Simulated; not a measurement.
# TaC (Fm-3m): optical mode 2 T1u, doublet against strain, fitted and tested on a withheld row

The database entry behind the starting cell differs from later determinations by our own check (0.1 to 0.3 % short, probably kX units), so it need not match the best structure at ambient conditions.

System: TaC (Fm-3m), 1 C and 1 Ta in the cell. From the study “TaC (Fm-3m) under uniaxial strain along [001]”.

Method: DFT PBEsol, scalar-relativistic, plane waves, PAW; PAW set soft_1. Settings shared by all rows: cutoff 420 eV, 16×16×16 k-mesh. These are harmonic frequencies at zero temperature: anharmonic shifts, linewidths and thermal expansion are left out. Spin-orbit coupling is left out, which can matter for the heavy elements here. The runs are without spin polarisation, although the cell has an odd electron count. The PAW files were made for PBE; the program adapts parts of them to the functional of the run, but their partial waves stay those of PBE, an approximation that was not tested in this session. Only the zone centre was solved, so an instability at another wavevector cannot show here.

Optical modes are counted from below at rest and tracked from member to member by their patterns, and modes that stay within 0.3 cm⁻¹ of each other stand once; labels, where given, are those at rest; the edges not held and the atoms are relaxed in each cell; all runs use 16×16×16 k points and Methfessel-Paxton smearing of 0.2 eV.

Results; the value marked ? is withheld:

| strain (%) | optical mode 2 T1u, doublet (cm⁻¹) |
| --- | --- |
| -4 | 530.46 |
| -3 | 541.09 |
| -2 | 550.43 |
| -1 | 558.42 |
| 0 | 564.92 |
| 1 | ? |
| 2 | 574.18 |
| 3 | 577.47 |
| 4 | 580.03 |

Q: Choose a law, fit it, and give the withheld optical mode 2 T1u, doublet (strain = 1 %).

**Law.** A mode that keeps its pattern shifts smoothly with strain, linearly at first; a cubic holds the slope and its change. In symbols, ω = c0 + c1 x + c2 x² + c3 x³, x in %, with optical mode 2 T1u, doublet in cm⁻¹.

**Fit.** Least squares on 8 rows gives c0 = 564.797, c1 = 5.8542, c2 = -0.60172 and c3 = 0.02164.

| strain (%) | computed | fit | computed − fit |
| --- | --- | --- | --- |
| -4 | 530.46 | 530.368 | 0.092 |
| -3 | 541.09 | 541.235 | -0.145 |
| -2 | 550.43 | 550.509 | -0.079 |
| -1 | 558.42 | 558.319 | 0.101 |
| 0 | 564.92 | 564.797 | 0.123 |
| 2 | 574.18 | 574.272 | -0.092 |
| 3 | 577.47 | 577.528 | -0.058 |
| 4 | 580.03 | 579.971 | 0.059 |

At zero strain the mode shifts by 5.85 cm⁻¹, or 1.04 %, for each percent of strain.

**Prediction.** At strain = 1 % the law predicts 570.071 cm⁻¹. The computed value is 570.08 cm⁻¹, 0.009 above the prediction (under 0.1 % of it). The row lies between fitted rows, so this is an interpolation. The miss is smaller than the rms residual of the fit, 0.098.

Measured cost of this study's runs, whether or not they are used above (PBEsol, TaC, 2 atoms, k-mesh 16×16×16, cutoff 420 eV), all on 4 threads of Intel Xeon at 2.50GHz (Skylake/Cascade Lake), shared host:

| run | runs | wall time |
| --- | --- | --- |
| cell relaxation | 10 | 13 to 26 s each |
| DFPT phonons | 9 | 30 to 68 s each |

[Hosts, paths, dates, database ids (printed as entryN), source tags and the programs' standing remarks are cut or masked in the printed files.]
